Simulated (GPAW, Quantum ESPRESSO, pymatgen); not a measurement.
# KCl (Sylvite): is the PBE cell converged?, part 2 of 2

A determination of KCl (Sylvite) (American Mineralogist 89 204 2004; from the Crystallography Open Database) has the symmetry Fm-3m by its coordinates and, in the standard setting, a = 6.2879 Å, at 298.15 K. Of 2 other database entries left by a screen for date, conditions and known doubts (one for each paper, copies merged, outliers from papers on other subjects dropped), 2 agree within 0.3 % on the edges; their volumes differ by -0.4 to +0.2 %. The calculations give a static lattice, without the thermal and zero-point expansion that the measured cell holds, so a cell somewhat smaller than measured can be the better one. The base settings aren't converged: a higher cutoff moves the PBE volume by +3.7 %. Before PBE is judged against this, how far do numerical settings and the program move its result?

Plane-wave DFT relaxations.

So far. Step 4 (PBE, k-mesh 5×5×5): PBE, k-mesh 5×5×5: volume error +0.7 %, against +0.7 % for PBE; the edges move by 0.01 % at most. Step 5 (PBE, cutoff 408 eV): PBE, cutoff 408 eV: volume error -5.7 %, against +0.7 % for PBE; the edges move by 2.14 % at most.

### 6. PBE, k-mesh 9×9×9

Level of this step: DFT, PBE, plane waves, GBRV 1.5 ultrasoft potentials, scalar-relativistic, no spin, cell and ions relaxed at zero pressure, no thermal or zero-point expansion (Quantum ESPRESSO).

This run takes the base input with another k-mesh, to see whether the cell has converged in Brillouin-zone sampling.

The input, pw.in:

```
&control
  calculation = 'vc-relax'
  pseudo_dir = './'
  outdir = './tmp'
  disk_io = 'none'
  tstress = .true.
  tprnfor = .true.
  forc_conv_thr = 3.89e-04
  etot_conv_thr = 1.0e-4
  nstep = 60
/
&system
  ibrav = 0
  nat = 2
  ntyp = 2
  ecutwfc = 40
  ecutrho = 240
  occupations = 'smearing'
  smearing = 'fd'
  degauss = 0.00367
/
&electrons
  conv_thr = 1.0e-08
  mixing_beta = 0.4
  electron_maxstep = 120
/
&ions
/
&cell
  press_conv_thr = 0.15
/
ATOMIC_SPECIES
  K 39.098 k_pbe_v1.4.uspp.F.UPF
  Cl 35.450 cl_pbe_v1.4.uspp.F.UPF
CELL_PARAMETERS angstrom
  0.00000000 3.14395000 3.14395000
  3.14395000 0.00000000 3.14395000
  3.14395000 3.14395000 0.00000000
ATOMIC_POSITIONS crystal
  K 0.00000000 0.00000000 0.00000000
  Cl 0.50000000 0.50000000 0.50000000
K_POINTS automatic
  9 9 9 0 0 0
```

On the command line:

```console
$ OMP_NUM_THREADS=1 mpirun -n 4 pw.x -nk 4 -in pw.in > pw.x.log
```

Log:

```text
[banner, memory and clock lines left out]
Program PWSCF v.7.5 starts

          URL

     Message from routine setup:
     using ibrav=0 with symmetry is DISCOURAGED, use correct ibrav instead

     G-vector sticks info

     bravais-lattice index     =            0
     lattice parameter (alat)  =       8.4021  a.u.
     unit-cell volume          =     419.4242 (a.u.)^3
     number of atoms/cell      =            2
[...]
Computing stress (Cartesian axis) and pressure

     negative rho (up, down):  1.457E-02 0.000E+00
          total   stress  (Ry/bohr**3)                   (kbar)     P=        0.24
[...]
-0.00000000   0.00000163   0.00000000           -0.00        0.24        0.00
   0.00000000   0.00000000   0.00000163            0.00        0.00        0.24

     Message from routine punch:
     Nothing written, as per user request (disk_io='none')

     [... timings left out ...]
[key lines of the parts left out:]
!    total energy              =     -90.56882153 Ry
the Fermi energy is     2.2636 ev
convergence has been achieved in  16 iterations
```

Run time: 27 s. Hardware: 4 MPI ranks of Arm Neoverse V2, shared host; peak memory 0.34 GiB; 1.8 min of CPU time.

Conventional cell: a = 6.3017 Å (+0.22 %); volume 31.282 Å³ an atom.

PBE, k-mesh 9×9×9: volume error +0.7 %, against +0.7 % for PBE; the edges move by 0.00 % at most.

### 7. PBE (GPAW)

PBE is run once more in GPAW, as an independent check.

The input, run.py:

```python
from ase import Atoms
from ase.constraints import FixSymmetry
from ase.filters import FrechetCellFilter
from ase.optimize import BFGS
from ase.parallel import parprint
from gpaw import GPAW, PW, FermiDirac

atoms = Atoms(["K", "Cl"],
              cell=[[0.0, 3.14395, 3.14395], [3.14395, 0.0, 3.14395], [3.14395, 3.14395, 0.0]],
              scaled_positions=[[0.0, 0.0, 0.0], [0.5, 0.5, 0.5]],
              pbc=True)
atoms.calc = GPAW(mode=PW(700), xc="PBE", kpts={"size": (7, 7, 7), "gamma": True},
                  occupations=FermiDirac(0.05), convergence={"density": 1e-6}, maxiter=150, txt="gpaw.txt")
atoms.set_constraint(FixSymmetry(atoms))
opt = BFGS(FrechetCellFilter(atoms), trajectory="relax.traj")
done = opt.run(fmax=0.01, steps=60)
parprint("converged:", done)
parprint("cell:", atoms.cell.cellpar().round(5))
parprint("pressure (GPa): %.3f" % (-atoms.get_stress()[:3].mean() * 160.21766))
```

On the command line:

```console
$ OMP_NUM_THREADS=1 mpirun -n 4 gpaw python run.py > run.log
```

Log:

```text
Step     Time          Energy          fmax
BFGS:    0 --:--:--       -6.972285        0.149634
BFGS:    1 --:--:--       -6.973236        0.137726
BFGS:    2 --:--:--       -6.978872        0.007616
converged: True
cell: [ 4.50633  4.50633  4.50633 60.      60.      60.     ]
pressure (GPa): 0.038
```

Conventional cell: a = 6.3729 Å (+1.35 %); volume 32.354 Å³ an atom.

PBE (GPAW): volume error +4.1 %, against +0.7 % for PBE; the edges move by 1.13 % at most; the base run's own cutoff isn't converged, which accounts for much of it.

### 8. PBE (QE, PseudoDojo)

Quantum ESPRESSO runs PBE again with another set of potentials, PseudoDojo 0.4.1 norm-conserving, and a cutoff of 1143 eV that wasn't tested.

Changes to pw.in since step 6:

```diff
@@ -15,4 +15,4 @@
   ntyp = 2
-  ecutwfc = 40
-  ecutrho = 240
+  ecutwfc = 84
+  ecutrho = 336
   occupations = 'smearing'
@@ -32,4 +32,4 @@
 ATOMIC_SPECIES
-  K 39.098 k_pbe_v1.4.uspp.F.UPF
-  Cl 35.450 cl_pbe_v1.4.uspp.F.UPF
+  K 39.098 K.upf
+  Cl 35.450 Cl.upf
 CELL_PARAMETERS angstrom
@@ -42,2 +42,2 @@
 K_POINTS automatic
-  9 9 9 0 0 0
+  7 7 7 0 0 0
```

On the command line:

```console
$ OMP_NUM_THREADS=1 mpirun -n 4 pw.x -nk 4 -in pw.in > pw.x.log
```

Log:

```text
[banner, memory and clock lines left out]
Program PWSCF v.7.5 starts

          URL

     Message from routine setup:
     using ibrav=0 with symmetry is DISCOURAGED, use correct ibrav instead

     G-vector sticks info

     bravais-lattice index     =            0
     lattice parameter (alat)  =       8.4021  a.u.
     unit-cell volume          =     419.4242 (a.u.)^3
     number of atoms/cell      =            2
[...]
Total force =     0.000000     Total SCF correction =     0.000000

     Computing stress (Cartesian axis) and pressure

          total   stress  (Ry/bohr**3)                   (kbar)     P=        0.02
[...]
0.00000000   0.00000015   0.00000000            0.00        0.02        0.00
   0.00000000   0.00000000   0.00000015            0.00        0.00        0.02

     Message from routine punch:
     Nothing written, as per user request (disk_io='none')

     [... timings left out ...]
[key lines of the parts left out:]
!    total energy              =     -93.19732236 Ry
the Fermi energy is     1.9272 ev
convergence has been achieved in  11 iterations
```

Wall time 35 s (4 MPI ranks); peak memory 0.32 GiB; 2.3 min of CPU time.

Conventional cell: a = 6.3798 Å (+1.46 %); volume 32.459 Å³ an atom.

PBE (QE, PseudoDojo): volume error +4.4 %, against +0.7 % for PBE; the edges move by 1.24 % at most; the base run's own cutoff isn't converged, which accounts for much of it.

### 9. Side by side

```csv
run,Δa (%),ΔV (%),wall time
PBE,+0.22,+0.7,19 s
"PBE, cutoff 735 eV",+1.44,+4.4,39 s
"PBE, k-mesh 5×5×5",+0.23,+0.7,15 s
"PBE, cutoff 408 eV",-1.93,-5.7,13 s
"PBE, k-mesh 9×9×9",+0.22,+0.7,27 s
PBE (GPAW),+1.35,+4.1,-
"PBE (QE, PseudoDojo)",+1.46,+4.4,35 s
```

Quantum ESPRESSO times are on 4 MPI ranks of Arm Neoverse V2, shared host.

### 10. Outcome

- measured volume: 31.076 Å³ an atom
- PBE, base settings: 31.279 Å³ an atom (+0.7 %)
- range over the runs of the table: -5.7 to +4.4 %

What this shows: Among the runs of the table, settings and programs move the PBE volume by 6.3 points at most (PBE, cutoff 408 eV) and single edges by 2.15 %, against a volume error of +0.7 % in the base run. A denser mesh and a higher cutoff move no edge by more than 1.22 %, so the base run isn't converged beyond that, and a plateau wasn't shown. The change in volume isn't small beside the error itself, so the nearness to experiment shouldn't be read finely. Across programs and their potentials the volume differs by +3.5 points (PBE (GPAW)) and +3.8 points (PBE (QE, PseudoDojo)); against the run at the higher cutoff the differences are -0.3 and +0.1 points. For PBE (GPAW), the base run's own cutoff isn't converged, which accounts for much of it. For PBE (QE, PseudoDojo), the base run's own cutoff isn't converged, which accounts for much of it. Thermal and zero-point motion add to the measured volume, from a few tenths of a percent in stiff or open networks to a few percent in soft salts, soft metals and crystals of the lightest elements. A static lattice lacks it, so the fair target lies below the measured volume, by an amount that wasn't calculated. The other entries differ from the reference by up to 0.4 % in volume. The series held 12 more runs that this account leaves out, of which 2 used unsound settings on purpose. Their results may lie outside the ranges given here.

[Logs are printed without paths, hosts, clocks, repeated set-up lines and the standing remarks that a program may print on its own settings, such as how far it seeks lower states.]

[Hosts, paths, dates, database ids (printed as entryN), source tags and the programs' standing remarks are cut or masked in the printed files.]

[Quantum ESPRESSO's closing line is left out.]
